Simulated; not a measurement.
**SiO2 (model structure): convergence and level of theory in optics**

Settings are changed, step by step, from a base run on SiO2 (model structure). The structure is a model built here, which may or may not match a known phase.

Method: DFT, PBE, plane-wave PAW, default files, scalar-relativistic, independent-particle optical response without local fields.

**1. The starting structure**

The cell holds 3 atoms: 1 Si and 2 O. Cell: a = 2.933 Å, b = 2.933 Å, c = 27.484 Å, α = 90.0°, β = 90.0°, γ = 60.0°. All Sn replaced by Si in a single layer of SnO2. Vacuum lies along c. The height across the vacuum is the one that the program set for its solve, not the one typed.

**2. Relaxation**

The structure was built or cut out here, so it is relaxed before any spectrum is computed.

This step: DFT, PBE, plane-wave PAW, default files, scalar-relativistic, relaxation.

File input.yaml:

```yaml
crystal:
  lattice:
    - [2.93344264, 0.0, 0.0]
    - [1.46672132, 2.54043585, 0.0]
    - [0.0, 0.0, 18.03074667]
  atoms:
    - { symbol: Si, position: [0.33333333, 0.33333333, 0.5] }
    - { symbol: O, position: [0.0, 0.0, 0.44892309] }
    - { symbol: O, position: [0.66666667, 0.66666667, 0.55107691] }
  periodic: [true, true, false]
kpoints:
  mp_grid: { grid: [10, 10, 1] }
scf:
  occupations: { method: fermi_dirac, width: 0.05 }
hamiltonian:
  xc: pbe
  pseudopotentials: { kind: paw }
output:
  forces: true
  stress: true
relax:
  f_tol: 0.02
  max_steps: 50
  cell: {}
```

Run with:

```bash
dft run input.yaml --threads 4 --pin off --max-ram 8192MiB --backend cpu --events-out ev --progress --plain --runs-dir out
```

Numbers of over 12 decimals in the logs are rounded to 6 here.

Log:

```text
[...]
F+E_penalty+E_count = -1773.14865818 eV   max|allowed force component| = 1.839e-3 eV/Å   (the final SCF, on the basis selected at the relaxed cell)
  cell:  # Å, volume = 173.2862 Å³
    - [2.698225, 0.0, 0]
    - [1.349112, 2.336731, 0]
    - [0, 0, 27.483819]
  atoms:
    - { symbol: Si, position: [0.333333, 0.333333, 0.328025] }
    - { symbol: O, position: [0, 0, 0.294701] }
    - { symbol: O, position: [0.666667, 0.666667, 0.361348] }
[key lines of the parts left out:]
SCF converged after 6 iterations
Free energy (F): -1773.148658 eV
Fermi energy:    -5.601620 eV
P = ½ c Tr σ = 0.0037 N/m
```

Run time: 14 s. Hardware: 4 threads of Intel Xeon Platinum 8375C at 2.90GHz (Ice Lake), shared host; peak memory 0.43 GiB; 34 s of CPU time.

With the open boundary the program solves in a cell lengthened to 27.5 Å along the normal; volumes below are of that cell.

Relaxation path:

```csv
step,energy less that of the first step (eV),largest force component (eV/Å),volume (Å³)
1,0.0000,1.2931,204.82
2,-0.5101,1.5324,187.09
3,-0.6570,1.6783,168.49
4,-0.7652,0.2848,174.72
5,-0.7700,0.0248,173.74
6,-0.7700,0.0014,173.71
7*,-0.7611,0.0055,173.71
8,-0.7616,0.0019,173.29
9*,-0.7612,0.0018,173.29
```

Relaxation steps marked * repeat the geometry before them on a plane-wave basis chosen anew for their cell, so energy and pressure can jump there.

Forces are held to the 12 operations that the run works with; a distortion that breaks them can't arise in this run.

```csv
cell as run,before,after,change
a (Å),2.933,2.698,-8.0 %
b (Å),2.933,2.698,-8.0 %
```

Final coordinates:

```xyz
3
Lattice="2.6982 0.0000 0.0000 1.3491 2.3367 0.0000 0.0000 0.0000 27.4838" Properties=species:S:1:pos:R:3
Si    1.3491    0.7789    9.0154
O     0.0000    0.0000    8.0995
O     2.6982    1.5578    9.9312
```

The relaxation ends with a largest force component of 0.0018 eV/Å.

**3. Spectrum**

The spectrum is a sum over vertical transitions between filled and empty bands at the fixed density, so many empty bands are needed.

This step: DFT, PBE, plane-wave PAW, default files, scalar-relativistic, independent-particle optical response without local fields.

File input.yaml:

```yaml
crystal:
  lattice:
    - [2.6982248279, 0.0, 0.0]
    - [1.349112414, 2.3367312461, 0.0]
    - [0.0, 0.0, 16.83]
  atoms:
    - { symbol: Si, position: [0.3333333333, 0.3333333333, 0.5] }
    - { symbol: O, position: [0.0, 0.0, 0.4455822578] }
    - { symbol: O, position: [0.6666666667, 0.6666666667, 0.5544177422] }
kpoints:
  mp_grid: { grid: [11, 11, 1] }
scf:
  occupations: { method: fixed }
hamiltonian:
  xc: pbe
  pseudopotentials: { kind: paw }
output:
  optics:
    e_range: [0, 20]
    de: 0.05
    sigma: 0.1
    nscf_kmesh: { grid: [21, 21, 1] }
    bands: { spectra_wanted_up_to: 20 }
```

Log:

```text
[...]
Crystal: 3 atoms, lattice volume = 106.114 Å³
Basis set: ecut = 420 eV, 2103 PW (Γ)
Bands: 12, of which v1, the nominal top of the filled ones, is band 8 counted from 1 (7 counted from 0)
[...]
k-points: 16 of 121
[...]
SCF 1 converged in 8 iterations: F = -1773.148576 eV  dr2 = 1.56e-12
[...]
SCF converged after 8 iterations
Free energy (F): -1773.148576 eV
[...]
Fermi energy:    -5.003998 eV
[...]
(head of the table of spectra)
# eps_inf(xx yy zz) = 1.643541 1.643541 1.504221
# eps_inf_bands = all
# eps_inf_summed_bands(xx yy zz) = 1.618072 1.618072 1.474633
# eps_inf_completed(xx yy zz) = 1.643541 1.643541 1.504221
# k_sum = mesh_cells
# eps2_relative_error = 0.0006
# eps_inf_relative_error = 0.0044
# f_sum_n_eff(xx yy zz) = 9.805264 9.805264 9.305544 of n_electrons = 16.000000
# f_sum_n_eff_momentum_only(xx yy zz) = 10.571995 10.571995 9.997887
# n_bands = 36
# n_bands_set_by = photon_energy
# valid_up_to_ev = 25.910069
# evaluated_top_ev = 56.450000
# all_electron_strengths = true
# band_completion = completed
# lanczos_steps = 8
# wanted_up_to_ev = 20.000000
# change_inside_cells = 0.0010 (estimated)
```

Run time: 15 s. Hardware: 4 threads; peak memory 0.7 GiB; 49 s of CPU time.

Read-outs, printed or worked out from the files:

* static polarisability along x: 0.8619 Å
* onset (0.5 % absorbance, or the direct gap if higher): 7.393 eV
* strongest absorbance peak: 11.88 eV
* peak absorbance: 24.38 %
* least direct gap on the mesh: 7.169 eV
* bands summed: 36
* spectra valid up to: 25.91 eV
* program's estimate of the k-sum error in Im epsilon: 0.06 %
* electrons in the f-sum: 9.805

Table of absorbance of the free sheet, E ∥ x or y by photon energy; read off at these points:

```csv
photon energy (eV),"absorbance of the free sheet, E ∥ x or y (%)"
7.00,1.1e-4
7.50,2.07
8.00,2.63
8.50,2.48
9.00,4.40
9.50,4.59
10.00,4.34
10.50,6.03
11.00,8.99
11.50,12.3
11.90,24.3
12.00,22.2
12.50,14.1
13.00,10.9
13.50,10.5
14.00,12.2
14.50,12.8
14.65,14.2
15.00,11.1
15.50,15.1
15.85,15.6
16.00,15.0
16.50,14.6
16.60,14.9
17.00,10.2
17.40,12.5
17.50,11.9
18.00,8.58
18.50,7.26
19.00,7.89
19.50,6.31
20.00,4.82
```

**4. Functional r2SCAN**

The geometry of step 3 again, with the functional and the cutoff changed.

One rung up from the GGA: a meta-GGA.

This step: DFT, r2SCAN, plane-wave PAW, default files, scalar-relativistic, independent-particle optical response without local fields.

input.yaml, as its differences from that of step 3:

```diff
@@ -14,3 +14,3 @@
 hamiltonian:
-  xc: pbe
+  xc: r2scan
   pseudopotentials: { kind: paw }
```

Total energies of two functionals don't compare. The cutoff isn't typed and follows the default for these files.

Log:

```text
[...]
Crystal: 3 atoms, lattice volume = 106.114 Å³
Basis set: ecut = 500 eV, 2665 PW (Γ), exchange–correlation on 80×80×500 points (64 copies of the dense FFT grid, shifted against one another)
Bands: 12, of which v1, the nominal top of the filled ones, is band 8 counted from 1 (7 counted from 0)
[...]
k-points: 16 of 121
[...]
SCF 1 converged in 9 iterations: F = -1779.059445 eV  dr2 = 1.83e-12
[...]
SCF converged after 9 iterations
Free energy (F): -1779.059445 eV
[...]
Fermi energy:    -5.446101 eV
[...]
(head of the table of spectra)
# eps_inf(xx yy zz) = 1.570344 1.570344 1.450623
# eps_inf_bands = all
# eps_inf_summed_bands(xx yy zz) = 1.543769 1.543769 1.419508
# eps_inf_completed(xx yy zz) = 1.570344 1.570344 1.450623
# k_sum = mesh_cells
# eps2_relative_error = 0.0007
# eps_inf_relative_error = 0.0047
# f_sum_n_eff(xx yy zz) = 10.132447 10.132447 9.576012 of n_electrons = 16.000000
# f_sum_n_eff_momentum_only(xx yy zz) = 9.976899 9.976899 9.390867
# n_bands = 35
# n_bands_set_by = photon_energy
# valid_up_to_ev = 25.476430
# evaluated_top_ev = 58.750000
# all_electron_strengths = true
# band_completion = completed
# lanczos_steps = 8
# wanted_up_to_ev = 20.000000
# change_inside_cells = 0.0009 (estimated)
```

Wall time 28 s (4 threads); peak memory 0.93 GiB.

This step gave:

- static polarisability along x: 0.7639 Å
- onset (0.5 % absorbance, or the direct gap if higher): 8.317 eV
- strongest absorbance peak: 12.95 eV
- peak absorbance: 24.23 %
- least direct gap on the mesh: 8.086 eV
- bands summed: 35
- spectra valid up to: 25.48 eV
- program's estimate of the k-sum error in Im epsilon: 0.07 %
- electrons in the f-sum: 10.13

The runs together. Table of absorbance of the free sheet by photon energy; read off at these points:

```csv
photon energy (eV),base run (%),functional r2SCAN (%)
7.00,1.1e-4,0
7.50,2.07,0
8.00,2.63,0.00132
8.50,2.48,2.73
9.00,4.40,2.59
9.50,4.59,2.47
10.00,4.34,4.13
10.50,6.03,4.69
11.00,8.99,4.26
11.50,12.3,5.84
11.90,24.3,8.18
12.00,22.2,8.72
12.50,14.1,12.1
13.00,10.9,23.9
13.50,10.5,14.7
14.00,12.2,11.3
14.50,12.8,10.4
14.65,14.2,10.4
15.00,11.1,10.6
15.50,15.1,12.9
15.85,15.6,13.3
16.00,15.0,12.8
16.50,14.6,12.9
16.60,14.9,14.7
17.00,10.2,14.9
17.40,12.5,15.1
17.50,11.9,15.7
17.60,10.8,16.5
18.00,8.58,11.7
18.50,7.26,13.3
19.00,7.89,10.0
19.50,6.31,8.68
20.00,4.82,7.75
```

The static polarisability goes from 0.862 to 0.764 Å, the least direct gap goes from 7.17 to 8.09 eV, the onset goes from 7.39 to 8.32 eV and the strongest peak goes from 11.9 to 12.9 eV, at 1.9 times the base run's time.

**5. Sum at the mesh points, 20×20×1**

How good is the plain sum over mesh points?

This step: DFT, PBE, plane-wave PAW, default files, scalar-relativistic, independent-particle optical response without local fields.

input.yaml, as its differences from that of step 4:

```diff
@@ -14,3 +14,3 @@
 hamiltonian:
-  xc: r2scan
+  xc: pbe
   pseudopotentials: { kind: paw }
@@ -21,3 +21,4 @@
     sigma: 0.1
-    nscf_kmesh: { grid: [21, 21, 1] }
+    nscf_kmesh: { grid: [20, 20, 1] }
+    kdotp_interpolation: "off"
     bands: { spectra_wanted_up_to: 20 }
```

Log:

```text
[...]
Crystal: 3 atoms, lattice volume = 106.114 Å³
Basis set: ecut = 420 eV, 2103 PW (Γ)
Bands: 12, of which v1, the nominal top of the filled ones, is band 8 counted from 1 (7 counted from 0)
[...]
k-points: 16 of 121
[...]
SCF 1 converged in 8 iterations: F = -1773.148576 eV  dr2 = 1.56e-12
[...]
SCF converged after 8 iterations
Free energy (F): -1773.148576 eV
[...]
Fermi energy:    -5.003998 eV
[...]
(head of the table of spectra)
# eps_inf(xx yy zz) = 1.643527 1.643527 1.504253
# eps_inf_bands = all
# eps_inf_summed_bands(xx yy zz) = 1.618094 1.618094 1.474646
# eps_inf_completed(xx yy zz) = 1.643527 1.643527 1.504253
# k_sum = mesh_points (output.optics.kdotp_interpolation: off)
# eps_inf_relative_error = 0.0022
# f_sum_n_eff(xx yy zz) = 9.807781 9.807781 9.306401 of n_electrons = 16.000000
# f_sum_n_eff_momentum_only(xx yy zz) = 10.574392 10.574392 9.997433
# n_bands = 36
# n_bands_set_by = photon_energy
# valid_up_to_ev = 26.027474
# evaluated_top_ev = 56.150000
# all_electron_strengths = true
# band_completion = completed
# lanczos_steps = 9
# wanted_up_to_ev = 20.000000
```

Run time: 8.3 s. Hardware: 4 threads; peak memory 0.43 GiB.

Numbers from this step:

| Property | Result |
| --- | --- |
| static polarisability along x | 0.8619 Å |
| least direct gap on the mesh | 7.169 eV |
| bands summed | 36 |
| spectra valid up to | 26.03 eV |
| electrons in the f-sum | 9.808 |

The sum runs over mesh points 0.13 Å⁻¹ apart with no interpolation, so peaks are partly noise of the mesh and static values carry its error.

The absorbance of the free sheet has structure finer than the step of the table below, so its rows give means over 1 eV, whole bins alone (the curve runs from 0 to 20 eV). Peaks (eV: height): base run 11.9: 24.3, 14.7: 14.2, 15.8: 15.6; sum at the mesh points, 20×20×1 11.3: 12.8, 11.8: 24.2, 12.2: 27.5, 12.8: 21.1, 13.8: 14.0, 15.8: 16.4, 17.4: 14.0.

The runs together. The absorbance of the free sheet by photon energy; means over each step:

```csv
photon energy (eV),base run (%),"sum at the mesh points, 20×20×1 (%)"
6,0,0
7,0.155,0.155
8,2.62,2.53
9,3.68,3.62
10,4.76,4.81
11,9.22,9.05
12,18.4,17.9
13,11.5,11.0
14,11.7,12.1
15,12.8,12.8
16,14.5,14.6
17,11.9,11.9
18,9.11,9.09
19,6.88,6.85
```

The static polarisability stays at 0.862 Å and the least direct gap stays at 7.17 eV, in 57 % of the base run's time.

**6. Cost and result**

Times are for 4 threads of Intel Xeon Platinum 8375C at 2.90GHz (Ice Lake), shared host. The runs compared:

```csv
no.,run,static polarisability along x (Å),least direct gap on the mesh (eV),time,memory (GiB)
1,spectrum,0.8619,7.169,15 s,0.70
2,functional r2SCAN,0.7639,8.086,28 s,0.93
3,"sum at the mesh points, 20×20×1 (k not converged)",0.8619,7.169,8.3 s,0.43
```

**7. Summary of results**

```yaml
static_polarisability_along_x: 0.862 Å
onset_0p5_absorbance_or_the_direct_gap_if_higher: 7.39 eV
strongest_absorbance_peak: 11.9 eV
peak_absorbance: 24.4 %
```

What this shows: The static polarisability moves most in “functional r2SCAN” (-11 %). It changes by under 1 % in “sum at the mesh points, 20×20×1”. In the base run the highest peak of the absorbance is 24.4 % of normally incident light, at 11.88 eV (E ∥ x, up to 20 eV). Across the runs of step 6 the static polarisability along x runs from 0.764 Å (functional r2SCAN) to 0.862 Å (spectrum), while the wall time spans a factor of 3.3. Excitons and phonon-assisted transitions are missing, and so are local fields; PBE gaps are as a rule too small, which pulls the onset down and the polarisability up. In the base run ε includes the program's bounded estimate of what the bands above those summed add. In the base run the cell is 16.8 Å high, and the in-plane polarisability is (ε − 1) times that height over 4π; a run in another cell uses its own height. Besides steps told in other documents, this task had 1 step that ran out of time; those not told in a step above aren't shown.

[Logs are printed without paths, hosts, clocks, repeated set-up lines and the standing remarks that a program may print on its own settings, such as how far it seeks lower states.]

[Hosts, paths, dates, database ids (printed as entryN), source tags and the programs' standing remarks are cut or masked in the printed files.]
